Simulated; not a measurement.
# LaTaN2O (C2/m): cost and accuracy of phonon frequencies, part 3 of 3

Which level is worth its cost for the vibrations of LaTaN2O (C2/m)?

DFT PBEsol, scalar-relativistic, plane waves, PAW (the session's first sound run).

So far. Step 3 (Relaxing to small forces for the phonons): The largest force component left is 0.44 meV/Å and the pressure is 0.000 GPa, within the tolerances set. The cell now holds 12.91 Å³/atom. Within 0.01 Å the structure now has space group Fmmm, not the C2/m of the start. Step 4 (Phonons at this level, level PBEsol, PAW): Acoustic zeros apart, the lowest mode solved is imaginary, 190.1i cm⁻¹, so the energy falls along it. The relaxed cell has a, b, c = 7.852, 7.973, 8.247 Å (conventional setting).

## 5. Relaxation at the next level

LDA is the simplest rung. It overbinds, so a smaller cell is to be expected. The cell is relaxed at this level first, starting from the base cell; the level goes from PBEsol, PAW to LDA, PAW.

This step: DFT LDA, scalar-relativistic, plane waves, PAW.

File input.yaml:

```yaml
crystal:
  lattice:
    - [3.9259725856, -3.9865059184, -0.0121416359]
    - [3.9259725856, 3.9865059184, -0.0121416359]
    - [-3.9132129381, 0.0, 4.1353981876]
  atoms:
    - { symbol: La, position: [0.2537042382, 0.2537042382, 0.5074087257] }
    - { symbol: La, position: [0.7462957618, 0.7462957618, 0.4925912743] }
    - { symbol: Ta, position: [0.0, 0.5, 0.0] }
    - { symbol: Ta, position: [0.5, 0.0, 0.0] }
    - { symbol: "N", position: [0.2499914136, 0.7500085864, 0.5] }
    - { symbol: "N", position: [0.3135996998, 0.3135996998, 1.0737e-05] }
    - { symbol: "N", position: [0.7500085864, 0.2499914136, 0.5] }
    - { symbol: "N", position: [0.6864003002, 0.6864003002, 0.999989263] }
    - { symbol: O, position: [0.8143576731, 0.1856423269, 0.0] }
    - { symbol: O, position: [0.1856423269, 0.8143576731, 0.0] }
kpoints:
  mp_grid: { grid: [8, 8, 8] }
hamiltonian:
  xc: lda
scf:
  occupations: { method: fixed }
output:
  forces: true
  stress: true
  eigenvalues: true
relax:
  adjacent_minimum: "off"
  f_tol: 0.001
  max_steps: 60
  cell: { stress_tol: 0.01 }
```

Command:

```console
dft run input.yaml --threads 16 --pin off --max-ram 61440MiB --backend cuda --events-out ev --progress --plain --runs-dir out
```

Numbers of over 12 decimals in the logs are rounded to 6 here.

The program printed:

```text
[...]
GPU FFT provider: cuFFT
GPU libraries: cuBLAS 13.8.1, cuFFT 12.4.0, cuSOLVER 12.3.2
[...]
Crystal: 10 atoms, lattice volume = 129.067 Å³
Basis set: ecut = 420 eV, 2549 PW (Γ)
Bands: 50, of which v1, the nominal top of the filled ones, is band 40 counted from 1 (39 counted from 0)
Symmetry: 4 space group operations
[...]
k-points: 150 of 512
[...]
- { symbol: Ta, position: [0.500000, -4.336808689942018e-18, 2.168404344971009e-19] }
    - { symbol: N, position: [0.249995, 0.750005, 0.500000] }
    - { symbol: N, position: [0.314228, 0.314228, 1.4043845429647338e-6] }
    - { symbol: N, position: [0.750005, 0.249995, 0.500000] }
    - { symbol: N, position: [0.685772, 0.685772, 0.999999] }
    - { symbol: O, position: [0.815153, 0.184847, 0.0] }
    - { symbol: O, position: [0.184847, 0.815153, 0.0] }
[key lines of the parts left out:]
SCF converged after 6 iterations
Free energy (F): -34139.270425 eV
Fermi energy:    14.248315 eV
P = ⅓ Tr σ = -0.0044 GPa (-0.044 kbar)
```

The job ended after 12 s (1 × NVIDIA GB200 with 16 threads of Arm Neoverse V2, shared host; peak memory 1.2 GiB; 47 s of CPU time).

The steps of the relaxation:

```tsv
step	energy less that of the first step (eV)	largest force component (eV/Å)	pressure (GPa)	volume (Å³)
1	0.0000	0.0330	-4.71	129.07
2	-0.0300	0.0815	3.83	124.56
3	-0.0469	0.0294	-0.14	126.59
4	-0.0471	0.0296	0.02	126.54
5	-0.0474	0.0012	0.01	126.53
6	-0.0473	0.0002	0.00	126.54
7*	-0.0386	0.0003	-0.12	126.54
8	-0.0388	0.0002	0.00	126.48
9*	-0.0386	0.0003	0.00	126.48
```

Relaxation steps marked * repeat the geometry before them on a plane-wave basis chosen anew for their cell, so energy and pressure can jump there.

Forces are held to the 4 operations that the run works with; a distortion that breaks them can't arise in this run.

```tsv
conventional cell, symmetrised	before	after	change
a (Å)	7.852	7.793	-0.8 %
b (Å)	7.973	7.917	-0.7 %
c (Å)	8.247	8.200	-0.6 %
volume (Å³/atom)	12.91	12.65	-2.0 %
```

Final coordinates:

```cif
data_structure
_symmetry_space_group_name_H-M 'P 1'
_symmetry_Int_Tables_number 1
_cell_length_a 5.5546
_cell_length_b 5.5546
_cell_length_c 5.6561
_cell_angle_alpha 118.899
_cell_angle_beta 118.899
_cell_angle_gamma 90.905
_cell_volume 126.48
loop_
_atom_site_label
_atom_site_type_symbol
_atom_site_fract_x
_atom_site_fract_y
_atom_site_fract_z
_atom_site_occupancy
La1 La 0.25306 0.25306 0.50612 1
La2 La 0.74694 0.74694 0.49388 1
Ta3 Ta 0.00000 0.50000 0.00000 1
Ta4 Ta 0.50000 0.00000 0.00000 1
N5 N 0.25000 0.75000 0.50000 1
N6 N 0.31423 0.31423 0.00000 1
N7 N 0.75000 0.25000 0.50000 1
N8 N 0.68577 0.68577 0.00000 1
O9 O 0.81515 0.18485 0.00000 1
O10 O 0.18485 0.81515 0.00000 1
```

Numbers from this step:

* pressure: -0.004420 GPa
* gap on the k-mesh: 0.5454 eV
* volume per atom: 12.65 Å³
* direct gap on mesh: 0.7488 eV

The volume is 12.65 Å³/atom, -2.0 % against the base level.

## 6. Phonons at this level, level LDA, PAW

Phonons at this level's own cell.

File input.yaml:

```yaml
crystal:
  lattice:
    - [3.8965093482, -3.958584927, -0.0120489721]
    - [3.8965093482, 3.958584927, -0.0120489721]
    - [-3.8838208076, 0.0, 4.1118078694]
  atoms:
    - { symbol: La, position: [0.253064679, 0.253064679, 0.5061240171] }
    - { symbol: La, position: [0.746935321, 0.746935321, 0.4938759829] }
    - { symbol: Ta, position: [0.0, 0.5, 0.0] }
    - { symbol: Ta, position: [0.5, 0.0, 0.0] }
    - { symbol: "N", position: [0.2499952392, 0.7500047608, 0.5] }
    - { symbol: "N", position: [0.3142278737, 0.3142278737, 1.4044e-06] }
    - { symbol: "N", position: [0.7500047608, 0.2499952392, 0.5] }
    - { symbol: "N", position: [0.6857721263, 0.6857721263, 0.9999985956] }
    - { symbol: O, position: [0.8151530383, 0.1848469617, 0.0] }
    - { symbol: O, position: [0.1848469617, 0.8151530383, 0.0] }
kpoints:
  mp_grid: { grid: [8, 8, 8] }
hamiltonian:
  xc: lda
scf:
  occupations: { method: fixed }
output:
  eigenvalues: true
phonons:
  method: dfpt
  dielectric: true
  rigid_motions: translations
```

The program printed:

```text
Warning: the atoms were moved onto the symmetric positions of the space group found under crystal.symmetry.tolerance 1.0e-5 (fractional; no operation is sought that the atoms, as they stand in a round, miss by more than twice it, and no atom is moved by as much as it), and the run uses the moved positions. Before a round's move an operation carried an atom to 7.54e-5 Å from where it should land, the largest such dist [...]
[...]
ω (cm⁻¹)  modes    IR ((D/Å)²/amu)
[...]
optical modes at Γ + LO–TO along q̂ = [0.0000, 1.0000, 0.0000]:
      ω (cm⁻¹)  modes    IR ((D/Å)²/amu)
[...]
optical modes at Γ + LO–TO along q̂ = [0.0000, 0.0000, 1.0000]:
      ω (cm⁻¹)  modes    IR ((D/Å)²/amu)
[...]
621.28      1             0.0000
        645.07      1             0.0000
        742.14      1           249.0388
        916.69      1             0.0000
[key lines of the parts left out:]
SCF converged after 11 iterations
Free energy (F): -34139.270433 eV
Fermi energy:    14.248315 eV
```

Wall time 36 s (1 × NVIDIA GB200 with 16 threads); peak memory 10 GiB; 5.3 min of CPU time.

Numbers from this step:

- sum-rule residual before enforcement: 1.95e-4 eV/Å²
- miss of the charge sum rule: 0.006472 e
- estimated error of the dielectric tensor: 0.07191
- estimated error of the Born charges: 0.06577 e
- point group: mmm
- highest optical mode at the zone centre (no LO-TO term): 916.7 cm⁻¹
- lowest optical zone-centre mode: -193.6 cm⁻¹
- mean high-frequency dielectric constant: 12.34
- largest Born charge (third of the trace): 9.663 e
- top of the zone-centre spectrum with the field: 916.7 cm⁻¹

Without the LO-TO term. Patterns of degenerate modes are one choice out of their space. The modes at Γ (shares of kinetic energy by element, %) (negative means imaginary):

```tsv
mode	frequency (cm⁻¹)	symmetry	La %	Ta %	N %	O %
1	-193.6	B2u	0	20	72	8
2	-87.6	B3u	19	3	68	10
3	-50.4	B1u	12	41	32	14
4	-18.3	B3g	24	0	44	32
5	0.0	acoustic	38	50	8	4
6	0.0	acoustic	38	50	8	4
7	0.0	acoustic	38	50	8	4
8	94.2	B2g	56	0	44	0
9	136.1	B2u	61	32	6	1
10	139.1	B3u	37	58	5	0
11	147.7	Ag	100	0	0	0
12	155.0	B3g	76	0	11	14
13	161.3	B2g	44	0	56	0
14	189.8	B1u	49	9	22	20
15	222.9	B3u	6	62	32	0
16	227.2	B2u	1	84	8	7
17	229.9	Au	0	100	0	0
18	277.8	B3u	0	26	69	5
19	281.4	B2u	0	14	17	69
20	332.4	Ag	0	0	22	78
21	343.4	B1u	0	0	46	53
22	436.5	B3g	0	0	45	55
23	475.6	Ag	0	0	78	22
24	494.9	B2g	0	0	100	0
25	565.4	B2u	0	0	89	11
26	586.3	B3u	0	1	18	81
27	608.0	B1u	0	0	92	8
28	621.3	B1g	0	0	86	14
29	645.1	B1g	0	0	31	69
30	916.7	B1g	0	0	83	17
```

The highest optical mode at the zone centre (no LO-TO term) is 916.7 cm⁻¹, +17.1 cm⁻¹ against the base run, at a volume -2.0 % from the base. Acoustic zeros apart, the lowest mode solved is imaginary, 193.6i cm⁻¹, so the energy falls along it.

The log warns of the k mesh: “the force constants stand on the 8×8×8 k-mesh, whose period is 12.11 times the interband length at k = (-0.5000, -0.5000, -0.5000), direct gap 0.829 eV, under 14: take them and everything formed from them as unconverged”.

## 7. Summary of results

| Property | Result |
| --- | --- |
| highest optical mode at the zone centre (no LO-TO term), PBEsol, PAW | 900 cm⁻¹ |
| highest optical mode at the zone centre (no LO-TO term), LDA, PAW | 917 cm⁻¹ |

Across the rungs the highest optical mode at the zone centre (no LO-TO term) spans 900 cm⁻¹ (PBEsol, PAW) to 917 cm⁻¹ (LDA, PAW), a spread of 1.9 % of the base value, while the cell spans 12.65 (LDA, PAW) to 12.91 Å³/atom (PBEsol, PAW). The structure has imaginary modes at every level. The lowest optical mode at Γ spans -194 cm⁻¹ (LDA, PAW) to -190 cm⁻¹ (PBEsol, PAW) (negative means imaginary). With the field response the log warns that the k mesh is coarse for the force constants too, so the frequencies may not be converged. The relaxed cell left the space group of the starting entry, even within 0.1 Å, so it may not be the phase that the entry, or a measurement on it, describes. Spin-orbit coupling is left out, which can matter for the heavy elements here. These are harmonic frequencies at zero temperature: anharmonic shifts, linewidths and thermal expansion are left out.

[Logs are printed without paths, hosts, clocks, repeated set-up lines and the standing remarks that a program may print on its own settings, such as how far it seeks lower states.]

[Hosts, paths, dates, database ids (printed as entryN), source tags and the programs' standing remarks are cut or masked in the printed files.]
